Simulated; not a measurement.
# KZnF3: convergence and level of theory in optics

Aim: to see which settings the spectrum of KZnF3 depends on, and what each costs.

Program: an electronic-structure code. Level of theory: DFT, PBE, plane-wave PAW, default files, scalar-relativistic, independent-particle optical response without local fields. Results are calculated unless marked as measured.

In doubt: masses and optical values from hybrid runs of this build are listed as unsure, which bears on optical spectra.

## Step 1: The starting structure

Symmetry: Pm-3m, No. 221, cubic system. Conventional cell: a = 4.050 Å, b = 4.050 Å, c = 4.050 Å, α = 90.00°, β = 90.00°, γ = 90.00°. Nearest to Zn lie 6 F at 2.02 Å. K has 12 F at 2.86 Å nearest. Nearest to F lie 2 Zn at 2.02 Å and 4 K at 2.86 Å. Farther neighbours and most contacts between anions are not listed.

## Step 2: Spectrum

The spectrum is a sum over vertical transitions between filled and empty bands at the fixed density, so many empty bands are needed.

input.yaml reads:

```yaml
crystal:
  lattice:
    - [4.05, 0.0, 0.0]
    - [0.0, 4.05, 0.0]
    - [0.0, 0.0, 4.05]
  atoms:
    - { symbol: Zn, position: [0.5, 0.5, 0.5] }
    - { symbol: K, position: [0.0, 0.0, 0.0] }
    - { symbol: F, position: [0.5, 0.0, 0.5] }
    - { symbol: F, position: [0.0, 0.5, 0.5] }
    - { symbol: F, position: [0.5, 0.5, 0.0] }
kpoints:
  mp_grid: { grid: [6, 6, 6] }
scf:
  occupations: { method: fixed }
hamiltonian:
  xc: pbe
  pseudopotentials: { kind: paw }
output:
  optics:
    e_range: [0, 20]
    de: 0.05
    sigma: 0.1
    nscf_kmesh: { grid: [6, 6, 6] }
    bands: { spectra_wanted_up_to: 20 }
```

Command:

```
> dft run input.yaml --threads 4 --pin off --max-ram 8192MiB --backend cpu --events-out ev --progress --plain --runs-dir out
```

Numbers of over 12 decimals in the logs are rounded to 6 here.

Output:

```text
[...]
Crystal: 5 atoms, lattice volume = 66.430 Å³
Basis set: ecut = 420 eV, 1309 PW (Γ)
Bands: 26, of which v1, the nominal top of the filled ones, is band 21 counted from 1 (20 counted from 0)
[...]
Space group: Pm-3m (ITA 221), of the structure as read, at distance tolerance 4.1e-5 Å
k-points: 20 of 216
[...]
preconditioner: auto → Resta (q_TF=auto, 2.528 Å⁻¹)  ε∞=3.9  [insulator: Δε(μ)=3.853 eV  Ē_g=17.253 eV  n_scr=18 (ndim 8)  ℏωp=29.5 eV  f_vac=0.047  ε∞_Penn≈3.9]
[...]
SCF 1 converged in 10 iterations: F = -7286.257348 eV  dr2 = 2.23e-13
[...]
SCF converged after 10 iterations
Free energy (F): -7286.257348 eV
[...]
Fermi energy:    4.220947 eV
[...]
(head of the table of spectra)
# eps_inf(xx yy zz) = 2.466942 2.466942 2.466942
# eps_inf_bands = all
# eps_inf_summed_bands(xx yy zz) = 2.358466 2.358466 2.358466
# eps_inf_completed(xx yy zz) = 2.466942 2.466942 2.466942
# k_sum = mesh_cells
# eps2_relative_error = 0.0006
# eps_inf_relative_error = 0.0042
# f_sum_n_eff(xx yy zz) = 18.212647 18.212647 18.212647 of n_electrons = 42.000000
# f_sum_n_eff_momentum_only(xx yy zz) = 16.629996 16.629996 16.629996
# n_bands = 53
# n_bands_set_by = photon_energy
# valid_up_to_ev = 30.759178
# evaluated_top_ev = 62.900000
# all_electron_strengths = true
# band_completion = completed
# lanczos_steps = 7
# wanted_up_to_ev = 20.000000
# change_inside_cells = 0.0003 (estimated)
```

Elapsed: 11 s, on 4 threads of Arm Neoverse V1, shared host; peak memory 0.7 GiB.

Read-outs, printed or worked out from the files:

* electronic dielectric constant ε∞, mean over x, y and z (by symmetry where fewer were run): 2.467
* absorption onset, first axis (α over 10⁴ cm⁻¹, or the direct gap if that lies higher): 5.689 eV
* main peak of Im epsilon, first axis: 13.06 eV
* least direct gap on the mesh: 5.689 eV
* bands summed: 53
* spectra valid up to: 30.76 eV
* program's estimate of the k-sum error in Im epsilon: 0.06 %
* electrons in the f-sum: 18.21

The Im ε, any direction has structure finer than the step of the table below, so its rows give means over 1 eV, whole bins alone (the curve runs from 0 to 20 eV). Peaks (eV: height): 7.8: 1.81, 8.7: 1.56, 11.1: 1.99, 13.1: 3.19, 15.3: 2.22.

Table of Im ε, any direction by photon energy; means over each step:

```tsv
photon energy (eV)	Im ε, any direction
5	1.4e-5
6	0.499
7	1.19
8	1.37
9	1.04
10	0.958
11	1.67
12	0.952
13	1.82
14	1.41
15	1.69
16	1.54
17	1.37
18	0.919
19	0.992
```

## Step 3: Base functional on a coarse mesh, 5×5×5

A hybrid is affordable only on a coarse mesh and without interpolation, so the base functional is run as a yardstick in that way too.

input.yaml, the sections that differ from step 2:

```yaml
kpoints:
  mp_grid: { grid: [4, 4, 4] }
scf:
  occupations: { method: fixed }
  n_extra_bands: 18
output:
  optics:
    e_range: [0, 12]
    de: 0.05
    sigma: 0.2
    nscf_kmesh: { grid: [5, 5, 5] }
    kdotp_interpolation: "off"
    bands: scf
# crystal, hamiltonian: as in step 2
```

Output:

```text
[...]
Crystal: 5 atoms, lattice volume = 66.430 Å³
Basis set: ecut = 420 eV, 1309 PW (Γ)
Bands: 39, of which v1, the nominal top of the filled ones, is band 21 counted from 1 (20 counted from 0)
[...]
k-points: 10 of 64
[...]
SCF 1 converged in 10 iterations: F = -7286.257042 eV  dr2 = 1.21e-13
[...]
SCF converged after 10 iterations
Free energy (F): -7286.257042 eV
[...]
Fermi energy:    4.220933 eV
[...]
(head of the table of spectra)
# eps_inf(xx yy zz) = 2.285184 2.285184 2.285184
# eps_inf_bands = summed_by_request
# eps_inf_summed_bands(xx yy zz) = 2.285184 2.285184 2.285184
# k_sum = mesh_points (output.optics.kdotp_interpolation: off)
# eps_inf_relative_error = 0.0068
# f_sum_n_eff(xx yy zz) = 14.785580 14.785580 14.785580 of n_electrons = 42.000000
# f_sum_n_eff_momentum_only(xx yy zz) = 14.160472 14.160472 14.160472
# n_bands = 39
# valid_up_to_ev = 22.190238
# evaluated_top_ev = 52.200000
# all_electron_strengths = true
```

The job ended after 2 s (4 threads; peak memory 0.32 GiB; 5.6 s of CPU time).

Read-outs, printed or worked out from the files:

| Quantity | Value |
| --- | --- |
| electronic dielectric constant ε∞, mean over x, y and z (by symmetry where fewer were run) | 2.285 |
| bands summed | 39 |
| spectra valid up to | 22.19 eV |
| electrons in the f-sum | 14.79 |

The sum runs over mesh points 0.31 Å⁻¹ apart with no interpolation, so peaks are partly noise of the mesh and static values carry its error.

The runs together. Im ε against photon energy; read off at these points:

```tsv
photon energy (eV)	base run	base functional on a coarse mesh, 5×5×5
5.0	0	2.1e-6
6.0	0.560	0.0402
6.5	0.936	1.94
7.0	1.20	1.57
7.8	1.76	1.56
8.0	1.48	1.22
8.4	1.05	1.91
8.6	1.53	0.926
9.0	0.899	1.28
10.0	0.774	0.896
11.0	1.95	1.87
12.0	0.731	0.667
13.0	2.85	-
14.0	1.34	-
15.0	1.66	-
15.3	2.22	-
16.0	1.48	-
17.0	1.47	-
18.0	0.812	-
19.0	0.889	-
20.0	2.18	-
```

ε∞ goes from 2.47 to 2.29 and the least direct gap stays at 5.69 eV, in 17 % of the base run's time. The lines are 0.2 eV wide here and 0.1 eV there, which moves peaks by itself. This run lacks the estimate for the higher bands; the summed bands alone gave 2.36 in the other.

## Step 4: Hybrid HSE06

With a share of exact exchange the empty bands move up; the electron-hole attraction is still left out at this level.

This step: DFT, HSE06, plane-wave PAW, default files, scalar-relativistic, independent-particle optical response without local fields.

Edit input.yaml of step 3 so:

```diff
@@ -17,3 +17,3 @@
 hamiltonian:
-  xc: pbe
+  xc: hse06
   pseudopotentials: { kind: paw }
@@ -25,3 +25,2 @@
     nscf_kmesh: { grid: [5, 5, 5] }
-    kdotp_interpolation: "off"
     bands: scf
```

Output:

```text
[...]
Crystal: 5 atoms, lattice volume = 66.430 Å³
Basis set: ecut = 420 eV, 1309 PW (Γ)
Bands: 39, of which v1, the nominal top of the filled ones, is band 21 counted from 1 (20 counted from 0)
[...]
k-points: 10 of 64
[...]
SCF 4 converged in 4 iterations: F = -7286.872030 eV  dr2 = 6.40e-13
[...]
Free energy (F): -7286.872030 eV
[...]
Fermi energy:    2.437518 eV
[...]
(head of the table of spectra)
# eps_inf(xx yy zz) = 1.965934 1.965934 1.965934
# eps_inf_bands = summed_by_request
# eps_inf_summed_bands(xx yy zz) = 1.965934 1.965934 1.965934
# k_sum = mesh_points (a hybrid's exchange is known at the k-points alone)
# f_sum_n_eff(xx yy zz) = 16.176843 16.176843 16.176843 of n_electrons = 42.000000
# f_sum_n_eff_momentum_only(xx yy zz) = 12.361044 12.361044 12.361044
# n_bands = 39
# valid_up_to_ev = 20.048667
# evaluated_top_ev = 56.100000
# all_electron_strengths = true
```

Run time: 4.7 min. Hardware: 4 threads; peak memory 1.2 GiB.

Read-outs, printed or worked out from the files:

```
electronic dielectric constant ε∞, mean over x, y and z (by symmetry where fewer were run) : 1.966
least direct gap on the mesh                                                               : 8.048 eV
spectra valid up to                                                                        : 20.05 eV
electrons in the f-sum                                                                     : 16.18
```

The sum runs over mesh points 0.31 Å⁻¹ apart with no interpolation, so peaks are partly noise of the mesh and static values carry its error.

The Im ε has structure finer than the step of the table below, so its rows give means over 0.25 eV, whole bins alone (the curve runs from 0 to 12 eV). Peaks (eV: height): yardstick 6.500: 1.94, 7.050: 1.60, 7.650: 1.67, 8.350: 2.04, 9.000: 1.28, 9.800: 1.20, 11.100: 1.91; hybrid HSE06 8.900: 1.36, 9.500: 1.24, 10.950: 1.90, 11.650: 1.20.

The runs together. The Im ε by photon energy; means over each step:

```tsv
photon energy (eV)	yardstick	hybrid HSE06
5.00	2.1e-5	0
5.25	0.00648	0
5.50	0.135	0
5.75	0.247	0
6.00	0.0763	0
6.25	0.737	0
6.50	1.72	0
6.75	0.803	0
7.00	1.39	0
7.25	0.860	0
7.50	1.31	5.4e-4
7.75	1.59	0.0351
8.00	1.28	0.179
8.25	1.78	0.0888
8.50	1.40	0.102
8.75	0.838	0.842
9.00	1.18	1.13
9.25	0.725	0.541
9.50	0.626	1.10
9.75	1.12	0.588
10.00	0.920	0.687
10.25	0.972	1.25
10.50	1.23	1.30
10.75	1.44	1.35
11.00	1.84	1.62
11.25	1.81	0.594
11.50	1.59	0.889
11.75	1.34	0.919
```

Against “base functional on a coarse mesh, 5×5×5”: ε∞ goes from 2.29 to 1.97 and the least direct gap goes from 5.69 to 8.05 eV, at 143 times that run's time.

## Step 5: Functional LDA

Another local or semilocal functional on the same cell shows how much of the result is the choice of functional.

This step: DFT, LDA, plane-wave PAW, default files, scalar-relativistic, independent-particle optical response without local fields.

Edit input.yaml of step 4 so:

```diff
@@ -12,8 +12,7 @@
 kpoints:
-  mp_grid: { grid: [4, 4, 4] }
+  mp_grid: { grid: [6, 6, 6] }
 scf:
   occupations: { method: fixed }
-  n_extra_bands: 18
 hamiltonian:
-  xc: hse06
+  xc: lda
   pseudopotentials: { kind: paw }
@@ -21,6 +20,6 @@
   optics:
-    e_range: [0, 12]
+    e_range: [0, 20]
     de: 0.05
-    sigma: 0.2
-    nscf_kmesh: { grid: [5, 5, 5] }
-    bands: scf
+    sigma: 0.1
+    nscf_kmesh: { grid: [6, 6, 6] }
+    bands: { spectra_wanted_up_to: 20 }
```

Output:

```text
[...]
Crystal: 5 atoms, lattice volume = 66.430 Å³
Basis set: ecut = 420 eV, 1309 PW (Γ)
Bands: 26, of which v1, the nominal top of the filled ones, is band 21 counted from 1 (20 counted from 0)
[...]
k-points: 20 of 216
[...]
SCF 1 converged in 10 iterations: F = -7128.375181 eV  dr2 = 9.59e-12
[...]
SCF converged after 10 iterations
Free energy (F): -7128.375181 eV
[...]
Fermi energy:    3.729677 eV
[...]
(head of the table of spectra)
# eps_inf(xx yy zz) = 2.547557 2.547557 2.547557
# eps_inf_bands = all
# eps_inf_summed_bands(xx yy zz) = 2.441976 2.441976 2.441976
# eps_inf_completed(xx yy zz) = 2.547557 2.547557 2.547557
# k_sum = mesh_cells
# eps2_relative_error = 0.0007
# eps_inf_relative_error = 0.0042
# f_sum_n_eff(xx yy zz) = 18.468571 18.468571 18.468571 of n_electrons = 42.000000
# f_sum_n_eff_momentum_only(xx yy zz) = 16.927315 16.927315 16.927315
# n_bands = 54
# n_bands_set_by = photon_energy
# valid_up_to_ev = 30.424738
# evaluated_top_ev = 62.400000
# all_electron_strengths = true
# band_completion = completed
# lanczos_steps = 7
# wanted_up_to_ev = 20.000000
# change_inside_cells = 0.0003 (estimated)
```

The job ended after 12 s (4 threads; peak memory 0.7 GiB).

Read-outs, printed or worked out from the files:

- electronic dielectric constant ε∞, mean over x, y and z (by symmetry where fewer were run): 2.548
- absorption onset, first axis (α over 10⁴ cm⁻¹, or the direct gap if that lies higher): 5.419 eV
- main peak of Im epsilon, first axis: 12.95 eV
- least direct gap on the mesh: 5.419 eV
- bands summed: 54
- spectra valid up to: 30.42 eV
- program's estimate of the k-sum error in Im epsilon: 0.07 %
- electrons in the f-sum: 18.47

The Im ε has structure finer than the step of the table below, so its rows give means over 0.5 eV, whole bins alone (the curve runs from 0 to 20 eV). Peaks (eV: height): base run 7.85: 1.81, 8.65: 1.56, 11.10: 1.99, 13.05: 3.19, 15.30: 2.22; functional LDA 7.65: 1.90, 8.45: 1.59, 10.80: 2.05, 12.95: 3.46, 15.20: 2.27.

The runs together. Table of Im ε by photon energy; means over each step:

```tsv
photon energy (eV)	base run	functional LDA
5.0	0	7.1e-5
5.5	0.0312	0.264
6.0	0.540	0.783
6.5	0.931	1.10
7.0	1.19	1.35
7.5	1.43	1.68
8.0	1.44	1.23
8.5	1.27	1.33
9.0	0.953	0.867
9.5	0.909	1.05
10.0	0.903	0.975
10.5	1.17	1.64
11.0	1.85	1.84
11.5	1.53	1.28
12.0	0.821	0.810
12.5	0.946	1.28
13.0	2.26	2.47
13.5	1.64	1.76
14.0	1.41	1.28
14.5	1.19	1.43
15.0	1.71	2.06
15.5	1.88	1.78
16.0	1.50	1.65
16.5	1.49	1.55
17.0	1.43	1.32
17.5	1.05	0.959
18.0	0.855	0.984
18.5	0.971	0.979
19.0	0.886	1.62
19.5	1.57	2.03
```

ε∞ goes from 2.47 to 2.55, the least direct gap goes from 5.69 to 5.42 eV, the onset goes from 5.69 to 5.42 eV and the main peak goes from 13.1 to 13.0 eV, at about the same cost.

## Step 6: Functional r2SCAN

r2SCAN is a meta-GGA; through the kinetic-energy density it tends to open gaps somewhat over a GGA.

This step: DFT, r2SCAN, plane-wave PAW, default files, scalar-relativistic, independent-particle optical response without local fields.

Edit input.yaml of step 5 so:

```diff
@@ -16,3 +16,3 @@
 hamiltonian:
-  xc: lda
+  xc: r2scan
   pseudopotentials: { kind: paw }
```

Output:

```text
[...]
Crystal: 5 atoms, lattice volume = 66.430 Å³
Basis set: ecut = 500 eV, 1743 PW (Γ), exchange–correlation on 120×120×120 points (64 copies of the dense FFT grid, shifted against one another)
Bands: 26, of which v1, the nominal top of the filled ones, is band 21 counted from 1 (20 counted from 0)
[...]
k-points: 20 of 216
[...]
SCF 1 converged in 10 iterations: F = -7302.895579 eV  dr2 = 1.98e-13
[...]
SCF converged after 10 iterations
Free energy (F): -7302.895579 eV
[...]
Fermi energy:    3.736459 eV
[...]
(head of the table of spectra)
# eps_inf(xx yy zz) = 2.303876 2.303876 2.303876
# eps_inf_bands = all
# eps_inf_summed_bands(xx yy zz) = 2.197884 2.197884 2.197884
# eps_inf_completed(xx yy zz) = 2.303876 2.303876 2.303876
# k_sum = mesh_cells
# eps2_relative_error = 0.0007
# eps_inf_relative_error = 0.0047
# f_sum_n_eff(xx yy zz) = 18.829796 18.829796 18.829796 of n_electrons = 42.000000
# f_sum_n_eff_momentum_only(xx yy zz) = 15.811329 15.811329 15.811329
# n_bands = 53
# n_bands_set_by = photon_energy
# valid_up_to_ev = 32.260278
# evaluated_top_ev = 65.300000
# all_electron_strengths = true
# band_completion = completed
# lanczos_steps = 7
# wanted_up_to_ev = 20.000000
# change_inside_cells = 0.0003 (estimated)
```

Wall time 17 s (4 threads); peak memory 0.86 GiB; 65 s of CPU time.

This step gave:

```
electronic dielectric constant ε∞, mean over x, y and z (by symmetry where fewer were run) : 2.304
absorption onset, first axis (α over 10⁴ cm⁻¹, or the direct gap if that lies higher)      : 6.586 eV
main peak of Im epsilon, first axis                                                        : 13.97 eV
least direct gap on the mesh                                                               : 6.586 eV
bands summed                                                                               : 53
spectra valid up to                                                                        : 32.26 eV
electrons in the f-sum                                                                     : 18.83
```

The Im ε has structure finer than the step of the table below, so its rows give means over 0.5 eV, whole bins alone (the curve runs from 0 to 20 eV). Peaks (eV: height): base run 7.85: 1.81, 8.65: 1.56, 11.10: 1.99, 13.05: 3.19, 15.30: 2.22; functional r2SCAN 8.65: 1.54, 9.50: 1.37, 11.90: 1.87, 13.95: 2.88, 16.10: 2.02.

The runs together. Table of Im ε by photon energy; means over each step:

```tsv
photon energy (eV)	base run	functional r2SCAN
5.0	0	0
5.5	0.0312	0
6.0	0.540	0
6.5	0.931	0.0925
7.0	1.19	0.619
7.5	1.43	0.921
8.0	1.44	1.11
8.5	1.27	1.37
9.0	0.953	0.995
9.5	0.909	1.20
10.0	0.903	0.783
10.5	1.17	0.879
11.0	1.85	0.823
11.5	1.53	1.30
12.0	0.821	1.78
12.5	0.946	1.20
13.0	2.26	0.669
13.5	1.64	1.01
14.0	1.41	2.14
14.5	1.19	1.46
15.0	1.71	1.21
15.5	1.88	1.13
16.0	1.50	1.71
16.5	1.49	1.63
17.0	1.43	1.36
17.5	1.05	1.41
18.0	0.855	1.36
18.5	0.971	1.03
19.0	0.886	0.800
19.5	1.57	0.935
```

ε∞ goes from 2.47 to 2.30, the least direct gap goes from 5.69 to 6.59 eV, the onset goes from 5.69 to 6.59 eV and the main peak goes from 13.1 to 14.0 eV, at 1.5 times the base run's time.

## Step 7: Static response with local fields, r2SCAN

A static field by perturbation theory: the induced potential is included, and the Born charges come with it.

This step: DFT, r2SCAN, plane-wave PAW, default files, scalar-relativistic, static field response by perturbation theory with local fields.

Edit input.yaml of step 6 so:

```diff
@@ -18,8 +18,2 @@
   pseudopotentials: { kind: paw }
-output:
-  optics:
-    e_range: [0, 20]
-    de: 0.05
-    sigma: 0.1
-    nscf_kmesh: { grid: [6, 6, 6] }
-    bands: { spectra_wanted_up_to: 20 }
+dielectric: {}
```

Output:

```text
[...]
Crystal: 5 atoms, lattice volume = 66.430 Å³
Basis set: ecut = 500 eV, 1743 PW (Γ), exchange–correlation on 120×120×120 points (64 copies of the dense FFT grid, shifted against one another)
Bands: 26, of which v1, the nominal top of the filled ones, is band 21 counted from 1 (20 counted from 0)
[...]
k-points: 40 of 216 (irreducible under 8 space group operations, time reversal used)
[...]
SCF 1 converged in 9 iterations: F = -7302.895579 eV  dr2 = 1.03e-11
[...]
DFPT response loops at Γ: preconditioner auto → none (the input reference at scf.mixing.eps_inf says where Resta's filter doesn't serve); β = 0.50; Broyden in place of MSR1
SCF converged after 9 iterations
Free energy (F): -7302.895579 eV
[...]
Fermi energy:    3.736457 eV
[...]
ε∞ (high-frequency dielectric tensor):
[...]
```

It took 14 s on 4 threads; peak memory 0.9 GiB.

This step gave:

- electronic dielectric constant ε∞, mean over x, y and z (by symmetry where fewer were run): 2.270

ε∞ with local fields:

```
2.27 0.00 0.00
0.00 2.27 0.00
0.00 0.00 2.27
```

Diagonal elements. Born, by row:

```tsv
atom	Z*xx (e)	Z*yy (e)	Z*zz (e)
Zn1	2.305	2.305	2.305
K2	1.184	1.184	1.184
F3	-0.9	-1.689	-0.9
F4	-1.689	-0.9	-0.9
F5	-0.9	-0.9	-1.689
```

The ε∞ with local fields is isotropic, 2.27.

## Step 8: Cost and result

Missteps, static runs and runs along another axis are left out of this table.

Times are for 4 threads of Arm Neoverse V1, shared host. Results by setting:

```tsv
no.	run	electronic dielectric constant ε∞, mean over x, y and z (by symmetry where fewer were run)	least direct gap on the mesh (eV)	time	memory (GiB)
1	spectrum	2.467	5.689	11 s	0.70
2	base functional on a coarse mesh, 5×5×5 (k not converged)	2.285	5.689	2 s	0.32
3	hybrid HSE06 (k not converged)	1.966	8.048	4.7 min	1.2
4	functional LDA	2.548	5.419	12 s	0.70
5	functional r2SCAN	2.304	6.586	17 s	0.86
```

## Step 9: What came out

- electronic dielectric constant ε∞, mean over x, y and z (by symmetry where fewer were run) (independent particles): 2.47
- absorption onset, first axis (α over 10⁴ cm⁻¹, or the direct gap if that lies higher): 5.69 eV
- main peak of Im epsilon, first axis: 13.1 eV
- electronic dielectric constant ε∞, mean over x, y and z (by symmetry where fewer were run) (static response with local fields, r2SCAN): 2.27

In words: ε∞ moves most in “hybrid HSE06, against base functional on a coarse mesh, 5×5×5” (-14 %), “functional r2SCAN” (-7 %) and “functional LDA” (+3 %). Absorption passes 10⁴ cm⁻¹ from the direct gap on, 5.69 eV, in the ultraviolet, so the visible is passed. Across the runs of step 8 the electronic dielectric constant ε∞, mean over x, y and z (by symmetry where fewer were run) runs from 1.97 (hybrid HSE06 (k not converged)) to 2.55 (functional LDA), while the wall time spans a factor of 143. In the base spectrum excitons and phonon-assisted transitions are missing, and so are local fields; PBE gaps are as a rule too small, which pulls the onset down and ε∞ up. In the base run ε includes the program's bounded estimate of what the bands above those summed add.

[Logs are printed without paths, hosts, clocks, repeated set-up lines and the standing remarks that a program may print on its own settings, such as how far it seeks lower states.]

[Hosts, paths, dates, database ids (printed as entryN), source tags and the programs' standing remarks are cut or masked in the printed files.]
